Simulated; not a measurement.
# H_N in GaN (F-43m), charge −1, part 2 of 2

Aim: the structure, spin and electronic states of H_N in GaN (F-43m) with charge −1. The model is a cell of 54 host atoms with 1 N taken out and 1 H put in.

Plane-wave PAW DFT, r2SCAN; relaxation and single points of a defect supercell at fixed charge in a uniform background.

So far: Starting point; Relaxation, r2SCAN.

**3. Single point**

Level of this step: plane-wave PAW DFT, r2SCAN; single point of a charged defect supercell on the structure relaxed with r2SCAN; PAW set soft_1.

This run also reports how far each state near the gap is spread, and the spin density at the nuclei.

The input, qm1_M1.point/input.yaml:

```yaml
crystal:
  checkpoint: "../qm1_M1.relax.run"
  host: checkpoint
total_charge: -1
basis:
  ecutwfc: 500
  xc_grid: 2
hamiltonian:
  xc: r2scan
  pseudopotentials: { kind: paw, paw: { folder: soft_1 } }
kpoints:
  mp_grid: { grid: [2, 2, 2], shift: [0.5, 0.5, 0.5] }
magnetization:
  spin_polarized: true
  initial_magnetization: 1
  spin_locking: { lock_magnetization: hard }
scf:
  occupations: { method: fixed }
  max_iter: 80
output:
  forces: true
  eigenvalues: true
  charged_corrections:
    epsilon: 6.0
    static_epsilon: 10.56
    defect_position: [0.416667, 0.416667, 0.416667]
  eigenstates: { localisation: true }
  populations: true
  efg: {}
  band_densities: [{ bands: [v1, v1] }, { bands: [c1, c1] }]
  write_density: true
  write_potential: true
  volumetric_format: npy
checkpoint:
  read: "../qm1_M1.relax.run"
  write: "../qm1_M1.point.run"
  compress: false
  write_wavefunctions: false
  write_every: 100000
```

Launch:

```bash
$ dft run input.yaml --threads 4 --pin off --max-ram 15073MiB --backend cpu --events-out ev --progress --plain --runs-dir out
```

Numbers of over 12 decimals in the logs are rounded to 6 here.

What it wrote:

```text
[...]
crystal.checkpoint: the structure is that of <dir>, a `relax` run, at its step 13: its result, under r2scan at a charge of -1 e; 54 atoms read, 0 with a starting moment; crystal.structure_sha256 for this input is
[...]
Crystal: 54 atoms, lattice volume = 614.353 Å³
Basis set: ecut = 500 eV, 15593 PW (Γ), exchange–correlation on 144×144×144 points (8 copies of the dense FFT grid, shifted against one another)
Bands: 296, of which v1, the nominal top of the filled ones, is band 242 counted from 1 (241 counted from 0)
Symmetry: 1 space group operations
[...]
k-points: 4 of 8 (time reversal used)
[...]
Stability of the state it starts from, as read at its close in the collinear treatment: not read, because the mixer in use, unlike msr1, does not test its closes by its own steps (another_mixer); its run was given moments
Starting moments: Σ|m| = 1 μB on 54 of 54 sites; this step starts from the density that it was given
[...]
SCF iter   1: F=—  HF=-112376.800876 eV  |F-HF|=—  |Δ(HF+E_count)|=         —  Δρ=6.30e-7 (↑6.19e-7 ↓6.30e-7)  dr2=9.39e-9  dr2_τ=3.37e-11  dr2_m=4.64e-12  M=1.000 μB ∫|m|=1.145 μB  β_m=1.20  ethr=6.16e-12  ⟨swp⟩=3.4  Hψ=5845  notcnv=0
[...]
SCF iter   2: F=-112376.800876 eV  HF=-112376.800876 eV  |F-HF|=3.39e-9  |Δ(HF+E_count)|=   3.04e-9  Δρ=4.89e-7 (↑4.89e-7 ↓4.89e-7)  dr2=6.08e-9  dr2_τ=1.89e-11  dr2_m=4.57e-13  M=1.000 μB ∫|m|=1.145 μB  ethr=1.94e-12  ⟨swp⟩=5.5  Hψ=9178  notcnv=0
SCF 1 converged in 2 iterations: F = -112376.800876 eV  dr2 = 6.08e-9
[...]
this state was not tested for a lower state beside it, because the mixer in use, unlike msr1, does not test its closes by its own steps (another_mixer; see scf.mixing.algorithm and scf.lower_state_search)
SCF converged after 2 iterations
Magnetization: 1.0000 μB (242.0000 up, 241.0000 down)
Absolute magnetization: 1.1382 μB (∫|ρ↑−ρ↓|, with the PAW one-centre terms)
[...]
Per-site moments (μB) at R_I (Å): [(0.000260239, 0.803051), (0.00229237, 0.801782), (0.00511343, 0.798521), [... 51 left out ...]
Free energy (F): -112376.800876 eV
[...]
Internal energy: -112376.800876 eV  (E = F + TS)
E sigma→0 (E₀):  -112376.800876 eV
Fermi energy:    12.055056 (↑ 12.055056, ↓ 10.512228) eV
[...]
--- Forces (eV/Å), atoms counted from 1 ---
  atom   1  Ga     0.00092214    -0.00263176    -0.00076558
  atom   2  N     -0.00304925    -0.00044091     0.00004912
  [... 7 atoms left out ...]
  atom  10  N      0.00105437     0.00400388     0.00317761
  [... 13 atoms left out ...]
  atom  24  N      0.00009679    -0.00239257    -0.00056852
  [... 1 atom left out ...]
  atom  26  N      0.00240558    -0.00181237    -0.00151478
  atom  27  Ga    -0.00709137     0.00043876    -0.00425657
  atom  28  H      0.00070246     0.00252353     0.00732779
  atom  29  Ga     0.00640062    -0.00190555    -0.00574695
  atom  30  N     -0.00224209     0.00167481    -0.00274332
  [... 2 atoms left out ...]
  atom  33  Ga    -0.00373633     0.00307144     0.00047874
  [... 6 atoms left out ...]
  atom  40  N      0.00131578     0.00145897     0.00212102
  [... 4 atoms left out ...]
  atom  45  Ga    -0.00158596    -0.00860365     0.00046943
  [... 9 atoms left out ...]
  max |Σ_I F_I| component: 5.44e-3 eV/Å
--- PAW observables at the nuclei: V_zz in 10²¹ V/m², potentials from the cell's mean, atoms counted from 1 ---
  [... 18 lines on atoms farther from the defect left out ...]
  atom  10  N  V_zz =    -0.512190   η = 0.4283   by run symmetry: allowed
            electrostatic potential = -517.917311 V   contact ρ = 1412.695056 e/Å³   contact ρ_s (e/Å³): all electrons -0.001564, valence -0.002934
  [... 26 lines on atoms farther from the defect left out ...]
  atom  24  N  V_zz =    -0.523711   η = 0.3609   by run symmetry: allowed
[...]
atom  26  N  V_zz =    +1.602360   η = 0.4142   by run symmetry: allowed
[...]
atom  27  Ga V_zz =    +4.356200   η = 0.3305   by run symmetry: allowed
[...]
atom  28  H  V_zz =    +1.584337   η = 0.0101   by run symmetry: allowed
[...]
atom  29  Ga V_zz =    +4.339190   η = 0.3825   by run symmetry: allowed
[...]
atom  30  N  V_zz =    +1.598419   η = 0.4230   by run symmetry: allowed
[...]
atom  33  Ga V_zz =    +5.857689   η = 0.8147   by run symmetry: allowed
[...]
atom  40  N  V_zz =    -0.415118   η = 0.7785   by run symmetry: allowed
[...]
atom  45  Ga V_zz =    +6.162237   η = 0.7811   by run symmetry: allowed
[...]
--- Charged-cell corrections in eV (Makov–Payne, q = -1.000 e, ε = 6.000 of the electrons, 10.560 with the ions) ---
[...]
E_corr1          = +0.407697  (monopole, q²α_M/2εL)
  F Makov-Payne    = n/a  (the rows are of the electrons' constant alone; dft place-levels tells what screens the charge)
[...]
--- Band table (eV; the first three rows and the last of 8) ---
[...]
[... further k-points left out ...]
--- Löwdin populations: 54 sites ---
  site symbol       q [e]    m [muB]
     0     Ga     12.1773     0.0013
     1      N      5.8173     0.0026
  [... 7 atoms left out ...]
     9      N      5.8076    -0.0010
  [... 13 atoms left out ...]
    23      N      5.8064    -0.0005
  [... 1 atom left out ...]
    25      N      5.7911     0.0217
    26     Ga     12.5044     0.0832
    27      H      1.1546    -0.0090
    28     Ga     12.5081     0.0798
    29      N      5.7914     0.0226
  [... 2 atoms left out ...]
    32     Ga     12.3735     0.2052
  [... 6 atoms left out ...]
    39      N      5.8054     0.0523
  [... 4 atoms left out ...]
    44     Ga     12.3676     0.1937
  [... 9 atoms left out ...]
  spilling = 0.001699 (of n_electrons = 483.000000)
--- Band densities, each state counted as filled ---
  window                                       electrons  max residual (eV)  cut levels
  bands: [v1, v1]                    1.000000 + 1.000000             2.1e-5           0
  bands: [c1, c1]                    1.000000 + 1.000000             2.1e-5           0
```

Run time: 1.9 min. Hardware: 4 threads of Arm Neoverse V1, shared host; peak memory 4.7 GiB.

From eigenstates.tsv, first k-point; energies on the run's zero. The participation number counts the atoms that a state is spread over, of 54; bands count from 0.

```csv
spin,band,energy (eV),occupation,participation,largest share on,share
down,235,8.604,1.00,34.5,N36,0.06
down,236,8.770,1.00,29.8,N22,0.07
down,237,8.779,1.00,29.3,N10,0.07
down,238,9.149,1.00,30.4,N14,0.05
down,239,9.169,1.00,31.1,N36,0.05
down,240,10.512,1.00,11.5,Ga27,0.17
down,241,12.295,0.00,49.9,Ga29,0.05
down,242,13.001,0.00,17.7,Ga33,0.11
down,243,13.131,0.00,19.7,Ga29,0.10
down,244,13.692,0.00,37.8,Ga27,0.08
down,245,13.989,0.00,50.1,Ga13,0.03
up,236,8.743,1.00,31.3,N54,0.06
up,237,8.758,1.00,28.6,N24,0.07
up,238,9.132,1.00,30.0,N14,0.05
up,239,9.148,1.00,30.5,N36,0.05
up,240,10.418,1.00,11.8,H28,0.16
up,241,12.055,1.00,20.0,Ga29,0.10
up,242,12.376,0.00,39.8,Ga45,0.07
up,243,13.005,0.00,20.5,Ga29,0.12
up,244,13.546,0.00,31.6,Ga27,0.09
up,245,13.943,0.00,50.5,Ga25,0.03
up,246,14.054,0.00,47.9,Ga53,0.04
```

Under r2SCAN at the first k-point of a 2×2×2 shifted mesh, the highest filled state is spin up, spread over 20 of 54 atoms, and the lowest empty one, 0.24 eV above it, is spin down, spread over 50 of 54 atoms.

Valence electrons by atom (Löwdin), nearest atoms first, with the excess over far atoms of the same element, which can also hold differences between inequivalent host sites (the log counts sites from 0):

```csv
atom,distance from the centre (Å),electrons,excess
H28,1.24,1.155,-
Ga29,1.75,12.508,0.327
Ga27,1.76,12.504,0.323
Ga33,2.00,12.373,0.192
Ga45,2.01,12.368,0.187
N26,3.10,5.791,-0.024
N30,3.11,5.791,-0.024
N24,3.18,5.806,-0.009
```

The largest moments in the atoms' spheres: N16 0.05, N40 0.04, N34 0.04, N44 0.04, N22 0.03, N12 0.03 μB.

Isotropic hyperfine couplings from the contact spin densities (Fermi contact term with core polarisation, no dipolar part), the largest:

```csv
atom,isotope,distance from the centre (Å),contact spin density (e/Å³),A (MHz)
Ga33,69Ga,2.00,7.09,1130.0
Ga45,69Ga,2.01,6.34,1010.3
Ga27,69Ga,1.76,2.11,336.5
Ga29,69Ga,1.75,1.60,255.8
Ga3,69Ga,4.90,0.837,133.4
Ga25,69Ga,4.90,0.581,92.7
Ga21,69Ga,4.87,0.509,81.1
Ga7,69Ga,4.87,0.322,51.3
N16,14N,3.21,0.744,35.6
N40,14N,3.19,0.702,33.6
```

Spin density in the ac plane at fractional y = 0.417, through the centre, with atoms of N within 0.45 Å of it.

Ten even steps from '0' (-0.51 × 1e-2 e/Å³) to '9' (8.08 × 1e-2 e/Å³), each cell a mean:
```
000000000110000000000011100
000000000011000000000001110
000000000000000000000000000
100000000000000000000000001
221100000111100000000000001
134510000232100000010000000
004820000145100000000000000
001210011002200000000000000
000000112110000000000000000
000000122321000000000000000
000000123432100000000000000
000000012321100000000000000
000000000110000000110000000
000000000000001100021110000
000000000000012321011000000
000000000111124542000000000
000000000112235653100000000
000000000011233443100000000
000000000000112221000000000
000000000110001100010000000
000000000134100000264100000
000100000013310000299100000
000100000011110000122320000
000000000010000000000221100
```
Columns run along a (9.5 Å), rows up along c (9.5 Å). Atoms in or near the plane, at fractional coordinates: N at (0.08, 0.08), N at (0.08, 0.42), N at (0.08, 0.75), N at (0.41, 0.09), N at (0.41, 0.75), N at (0.76, 0.07), N at (0.75, 0.42), N at (0.74, 0.75).

Valence density in the ac plane at fractional y = 0.417, through the centre, with atoms of N within 0.45 Å of it. It is the smooth field of the valence electrons, not physical close to the nuclei.

Ten even steps from '0' (0.1 e/Å³) to '9' (3.4 e/Å³), each cell a mean:
```
211110123210000123211111123
210000001210000001100000001
110000000110000001110000001
221000001221000001221000001
586200001465200001476200001
499720001499620001499720001
269841000269941001269841111
123431111124531121123421122
210111134211111123110110123
100000024310000001100000001
110000001110000000110000001
231000000000000001221000001
476300000000000001376300001
389820000000000000389830001
259941111000000000159951101
123431112100001111113431122
210110012210000123211110113
110000000100000012210000001
110000000110000000110000000
221000001232000000121000001
476300001487310001365200001
389820001389830000389720001
259951101148841101259952101
123431122112321122124642112
```
Columns run along a (9.5 Å), rows up along c (9.5 Å). Atoms in or near the plane, at fractional coordinates: N at (0.08, 0.08), N at (0.08, 0.42), N at (0.08, 0.75), N at (0.41, 0.09), N at (0.41, 0.75), N at (0.76, 0.07), N at (0.75, 0.42), N at (0.74, 0.75).

Electrostatic potential energy in the ac plane at fractional y = 0.417, through the centre, with atoms of N within 0.45 Å of it. With pseudopotentials it is smooth inside the atoms' cores, unlike the true potential.

Values in eV, 13 rows by 16 columns, each cell a mean:
```
  2   7  12   9   3   5   4  12  11   3   4   2  10  11   6   4
  3   8  13  13  10   4   6  12  13  11   6   4  11  13  13   8
-18 -20   8  13  13  -2 -22   2  12  12   5 -25 -11  11  12  11
 -6 -31 -10   7   5   4 -28 -26   6   3   4 -16 -31   0   3   4
  2   7   8   4   7   5   6   5   8   2   5   3   7   9   3   6
  2   9  13  11   5   5   3  12  13   8   3   3  11  13  11   4
 -6  -7  11  13  12  10  10  12  13  13   9 -10   0  13  13  11
-11 -37 -11   8   4   8  13  13  11   8   8 -22 -36   0   7   7
  2  -2   1   8   2   3   7  13   9   1   4   3  -5   3   2   4
  1   7  13  13   7   2   5  12  12   6   4   1   9  13   9   3
  2   5  13  13  13   5  -1  11  13  13   9   2   9  13  13  11
-15 -33  -3  10  10  -2 -36 -18  10  10   9 -23 -25   6  10  10
  1 -17 -11   4   2   3  -6 -13   5   1   3  -4 -26  -6   2   2
```
Columns run along a (9.5 Å; values clipped at the 3rd and 97th percentile), rows up along c (9.5 Å). Atoms in or near the plane, at fractional coordinates: N at (0.08, 0.08), N at (0.08, 0.42), N at (0.08, 0.75), N at (0.41, 0.09), N at (0.41, 0.75), N at (0.76, 0.07), N at (0.75, 0.42), N at (0.74, 0.75).

From the caveats of place-levels on the r2SCAN run of this state at a 2×2×2 shifted mesh, each cut to its opening words:

- charge −1 (1 μB): it parts from the run at its places by a charge that spreads by about 1.4 Å along one vector (1.3 Å or more is wide), by its potential at epsilon 6, taken for [...]
- charge −1 (1 μB): a band-filling correction moves a carrier to the host's band edge, which changes its energy by -0.508 eV
- charge −1 (1 μB): its alignment with the host at atomic sites is doubtful: the mean over the far sites moves by +0.0630 eV from their farther parts to their nearer, more than [...]
- charge −1 (1 μB): flagged: stability check not made

**4. What came out**

| Quantity | Value |
| --- | --- |
| charge | −1 |
| total moment | 1.00 μB, locked in the input |
| energy gained in the first finished relaxation of this state as set up | 2.45 eV, from the randomly displaced start |
| largest displacement from the ideal sites | 1.24 Å |
| neighbours of H28 | Ga 1.63, Ga 1.64, N 2.49, N 2.50, N 2.54, N 2.56 Å |
| move of H28 off its site | 1.24 Å |
| highest filled state at the first k-point | spin up, spread over 20 of 54 atoms |
| lowest empty state at the first k-point | 0.24 eV above it, spin down, spread over 50 of 54 atoms |

What this shows: At charge −1 the cell relaxes by 2.45 eV from its start (a figure that depends in part on that start) in its first finished relaxation; after the last one (r2SCAN) atoms stand up to 1.24 Å from the ideal sites; at the first k-point the highest filled state is spread over 20 of 54 atoms and the lowest empty one lies 0.24 eV above it. place-levels (r2SCAN) holds charge −1 at 1 μB, and puts (0/−1) at 2.54 eV (with band filling) above the valence top, with a gap of 2.17 eV. The energy fell by 2.449 eV from the randomly displaced start; against the sites as typed, H28 ends farthest off, by 1.24 Å, once the mean shift is taken out. H28 ends 1.24 Å from where it was put, so the defect's name tells the start alone. Against a neutral run at the same places, place-levels reads the difference in charge as wide (1.38 Å where it is widest against the cell, wide from 1.35 Å); the carrier so read can be that of either run. Under r2SCAN at a 2×2×2 shifted mesh, the place-levels run that reads this state adds a band-filling term of -0.51 eV, which it does where it finds carriers beyond a band edge of the host. Under r2SCAN the spin or a carrier reads as spread out; as far as it is, those hyperfine couplings shrink as the cell grows and aren't those of a centre alone. What this leaves open: r2SCAN makes the gap too small and tends to spread out bound carriers.

[Logs are printed without paths, hosts, clocks, repeated set-up lines and the standing remarks that a program may print on its own settings, such as how far it seeks lower states.]

[Hosts, paths, dates, database ids (printed as entryN), source tags and the programs' standing remarks are cut or masked in the printed files.]

[A defect's name tells the site on which it was built; relaxed atoms can leave that site.]

[For some hosts the program warned that the k-mesh of the response run may be too coarse for force constants and the static dielectric constant; such warnings are not shown here.]
